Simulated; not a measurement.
# Sc3InN (Pm-3m): phonons and vibrational spectra, part 3 of 3

Aim: the vibrations of Sc3InN (Pm-3m), their spectra, and whether the structure is stable.

DFT PBEsol, scalar-relativistic, plane waves, PAW; PAW set soft_1.

So far. Step 3 (Relaxing to small forces for the phonons): The forces vanish by symmetry and the pressure is 0.006 GPa, within the tolerances set. The cell now holds 17.22 Å³/atom. Step 4 (Zone-centre response): Before it was imposed, the acoustic sum rule was missed by 1.6e-4 eV/Å². Small misses are needed for a sound result but don't prove that mesh and cutoff are converged. The lowest optical mode is real, 154 cm⁻¹. The relaxed cell has a = 4.416 Å (conventional setting).

**5. Phonons on a q mesh (continued)**

Harmonic thermodynamic functions per atom, from the density of states. Interpolated from a 4×4×4 q mesh. Thermodynamic functions, by row:

| T (K) | F_vib (meV/atom) | S (J/mol-atom/K) | C_V (J/mol-atom/K) |
| --- | --- | --- | --- |
| 0 | 46.53 | 0 | 0 |
| 50 | 46.35 | 1.386 | 3.841 |
| 100 | 44.39 | 6.473 | 11.3 |
| 200 | 32.02 | 17.06 | 18.86 |
| 300 | 9.86 | 25.34 | 21.74 |
| 400 | -19.87 | 31.79 | 23.02 |
| 500 | -55.61 | 37 | 23.67 |
| 600 | -96.27 | 41.35 | 24.04 |
| 700 | -141.1 | 45.08 | 24.27 |
| 800 | -189.6 | 48.33 | 24.43 |
| 900 | -241.2 | 51.21 | 24.53 |
| 1000 | -295.6 | 53.8 | 24.61 |

Harmonic mean-square displacement, third of the trace. Interpolated from a 4×4×4 q mesh. Mean square displacements, by row:

| T (K) | Sc1 U_eq (Å²) | Sc2 U_eq (Å²) | Sc3 U_eq (Å²) | In4 U_eq (Å²) | N5 U_eq (Å²) |
| --- | --- | --- | --- | --- | --- |
| 0 | 0.00185 | 0.00185 | 0.00185 | 0.00129 | 0.00285 |
| 100 | 0.00226 | 0.00226 | 0.00226 | 0.00202 | 0.00304 |
| 300 | 0.00476 | 0.00476 | 0.00476 | 0.00517 | 0.00445 |
| 600 | 0.00908 | 0.00908 | 0.00908 | 0.01016 | 0.00758 |

Symmetry leaves 10 wavevectors to solve. The lowest mode among them, the acoustic zeros apart, lies at q = (0, 0, 0.25) and is real, 74.0 cm⁻¹.

**6. Another isotope, element In, natural mass 114.818 amu**

An isotope changes the mass and not the force constants, so no new electronic calculation is needed; the shifts show which modes move this element.

The same force constants with the mass of In changed from 114.818 to 112.904 u (phonopy, no LO-TO term). Both lists are sorted by frequency; levels can cross, so a row need not hold one and the same mode. Modes under 3 cm⁻¹ are left out. Isotope shifts, by row, the first 40 of 57 rows:

| q | rank | natural mass (cm⁻¹) | changed mass (cm⁻¹) |
| --- | --- | --- | --- |
| 0 0 0 | 4 | 153.5 | 154.3 |
| 0 0 0 | 5 | 153.5 | 154.3 |
| 0 0 0 | 6 | 153.5 | 154.3 |
| 0 0 0 | 7 | 227.7 | 227.7 |
| 0 0 0 | 8 | 227.7 | 227.7 |
| 0 0 0 | 9 | 227.7 | 227.7 |
| 0 0 0 | 10 | 289.1 | 289.2 |
| 0 0 0 | 11 | 289.1 | 289.2 |
| 0 0 0 | 12 | 289.1 | 289.2 |
| 0 0 0 | 13 | 490.1 | 490.1 |
| 0 0 0 | 14 | 490.1 | 490.1 |
| 0 0 0 | 15 | 490.1 | 490.1 |
| 0 0 0.25 | 1 | 74.05 | 74.41 |
| 0 0 0.25 | 2 | 74.05 | 74.41 |
| 0 0 0.25 | 3 | 101.8 | 102.5 |
| 0 0 0.25 | 4 | 157.1 | 157.6 |
| 0 0 0.25 | 5 | 157.1 | 157.6 |
| 0 0 0.25 | 6 | 178.7 | 179.1 |
| 0 0 0.25 | 7 | 210.1 | 210.1 |
| 0 0 0.25 | 8 | 221.9 | 221.9 |
| 0 0 0.25 | 9 | 221.9 | 221.9 |
| 0 0 0.25 | 10 | 278.5 | 278.5 |
| 0 0 0.25 | 11 | 278.5 | 278.5 |
| 0 0 0.25 | 12 | 291.1 | 291.1 |
| 0 0 0.25 | 13 | 482.1 | 482.1 |
| 0 0 0.25 | 14 | 482.1 | 482.1 |
| 0 0 0.25 | 15 | 484.3 | 484.3 |
| 0 0 -0.5 | 1 | 110.9 | 111.8 |
| 0 0 -0.5 | 2 | 110.9 | 111.8 |
| 0 0 -0.5 | 3 | 128.2 | 129.3 |
| 0 0 -0.5 | 4 | 159.4 | 159.4 |
| 0 0 -0.5 | 5 | 159.4 | 159.4 |
| 0 0 -0.5 | 6 | 187.2 | 187.2 |
| 0 0 -0.5 | 7 | 206.8 | 206.8 |
| 0 0 -0.5 | 8 | 216.1 | 216.2 |
| 0 0 -0.5 | 9 | 216.1 | 216.2 |
| 0 0 -0.5 | 10 | 266.1 | 266.1 |
| 0 0 -0.5 | 11 | 266.1 | 266.1 |
| 0 0 -0.5 | 12 | 290.1 | 290.1 |
| 0 0 -0.5 | 13 | 473.7 | 473.7 |

A mode of this element alone would shift by +0.84 %. The highest zone-centre frequency without the field goes from 490.1 to 490.1 cm⁻¹ (+0.0 %). The product of the frequency ratios over all optical modes at Γ is 1.014; the product rule, (m/m′)^(3k/2) (M′/M)^(3/2) with k = 1 such atoms and M the mass of the cell, gives 1.014.

**7. Another isotope, element N, natural mass 14.007 amu**

The same for N, from 14.01 to 15.00 u.

The same force constants with the mass of N changed from 14.007 to 15.000 u (phonopy, no LO-TO term). Both lists are sorted by frequency; levels can cross, so a row need not hold one and the same mode. Modes under 3 cm⁻¹ are left out. Isotope shifts, by row, the first 40 of 57 rows:

| q | rank | natural mass (cm⁻¹) | changed mass (cm⁻¹) |
| --- | --- | --- | --- |
| 0 0 0 | 4 | 153.5 | 153.3 |
| 0 0 0 | 5 | 153.5 | 153.3 |
| 0 0 0 | 6 | 153.5 | 153.3 |
| 0 0 0 | 7 | 227.7 | 227.7 |
| 0 0 0 | 8 | 227.7 | 227.7 |
| 0 0 0 | 9 | 227.7 | 227.7 |
| 0 0 0 | 10 | 289.1 | 288.5 |
| 0 0 0 | 11 | 289.1 | 288.5 |
| 0 0 0 | 12 | 289.1 | 288.5 |
| 0 0 0 | 13 | 490.1 | 476.1 |
| 0 0 0 | 14 | 490.1 | 476.1 |
| 0 0 0 | 15 | 490.1 | 476.1 |
| 0 0 0.25 | 1 | 74.05 | 73.96 |
| 0 0 0.25 | 2 | 74.05 | 73.96 |
| 0 0 0.25 | 3 | 101.8 | 101.8 |
| 0 0 0.25 | 4 | 157.1 | 156.8 |
| 0 0 0.25 | 5 | 157.1 | 156.8 |
| 0 0 0.25 | 6 | 178.7 | 178.6 |
| 0 0 0.25 | 7 | 210.1 | 210.1 |
| 0 0 0.25 | 8 | 221.9 | 221.9 |
| 0 0 0.25 | 9 | 221.9 | 221.9 |
| 0 0 0.25 | 10 | 278.5 | 277.7 |
| 0 0 0.25 | 11 | 278.5 | 277.7 |
| 0 0 0.25 | 12 | 291.1 | 290.8 |
| 0 0 0.25 | 13 | 482.1 | 468.6 |
| 0 0 0.25 | 14 | 482.1 | 468.6 |
| 0 0 0.25 | 15 | 484.3 | 469.1 |
| 0 0 -0.5 | 1 | 110.9 | 110.9 |
| 0 0 -0.5 | 2 | 110.9 | 110.9 |
| 0 0 -0.5 | 3 | 128.2 | 128.2 |
| 0 0 -0.5 | 4 | 159.4 | 158.9 |
| 0 0 -0.5 | 5 | 159.4 | 158.9 |
| 0 0 -0.5 | 6 | 187.2 | 187.2 |
| 0 0 -0.5 | 7 | 206.8 | 206.7 |
| 0 0 -0.5 | 8 | 216.1 | 216.1 |
| 0 0 -0.5 | 9 | 216.1 | 216.1 |
| 0 0 -0.5 | 10 | 266.1 | 265.2 |
| 0 0 -0.5 | 11 | 266.1 | 265.2 |
| 0 0 -0.5 | 12 | 290.1 | 290.1 |
| 0 0 -0.5 | 13 | 473.7 | 460.7 |

A mode of this element alone would shift by -3.37 %. The highest zone-centre frequency without the field goes from 490.1 to 476.1 cm⁻¹ (-2.9 %). The product of the frequency ratios over all optical modes at Γ is 0.907; the product rule, (m/m′)^(3k/2) (M′/M)^(3/2) with k = 1 such atoms and M the mass of the cell, gives 0.907.

**8. Summary of results**

- space group after relaxation (within 0.01 Å): Pm-3m
- volume per atom: 17.2 Å³
- electronic character: no gap on this mesh
- highest optical mode at the zone centre (no LO-TO term): 490 cm⁻¹
- lowest optical zone-centre mode: 154 cm⁻¹
- lowest mode on the q mesh (acoustic modes at Γ apart): 74.0 cm⁻¹
- highest frequency on the path or at a solved wavevector: 495 cm⁻¹
- zero-point energy per atom: 46.5 meV
- heat capacity at 300 K: 21.7 J/(mol atoms K)
- vibrational entropy at 300 K: 25.3 J/(mol atoms K)
- Debye temperature (second moment): 521 K
- imaginary modes on the 4×4×4 q mesh: none

**Reading.** The structure is a minimum as far as tested: no mode is imaginary at the 10 irreducible wavevectors of the 4×4×4 mesh, and the softest away from the acoustic zeros lies at 74 cm⁻¹. The optical modes at Γ span 154 to 490 cm⁻¹. The highest mode in this list at Γ, 490.1 cm⁻¹, is mostly motion of N (85 % of the kinetic energy). On the path and the mesh, the widest gap between branches runs from 371 to 463 cm⁻¹. With no gap, or one that is small against the smearing, the frequencies hang on the k mesh and the smearing, most of all near Kohn anomalies. The phonon runs are without spin polarisation, although the cell has an odd electron count. The PAW files were made for PBE and serve the other functionals too. These are harmonic frequencies at zero temperature: anharmonic shifts, linewidths and thermal expansion are left out.

Measured cost: 17 min on 4 threads of Arm Neoverse V2, shared host (DFPT phonons, PBEsol, Sc3InN, 5 atoms, k-mesh 8×8×8, cutoff 420 eV, q-mesh 4×4×4).

[Hosts, paths, dates, database ids (printed as entryN), source tags and the programs' standing remarks are cut or masked in the printed files.]
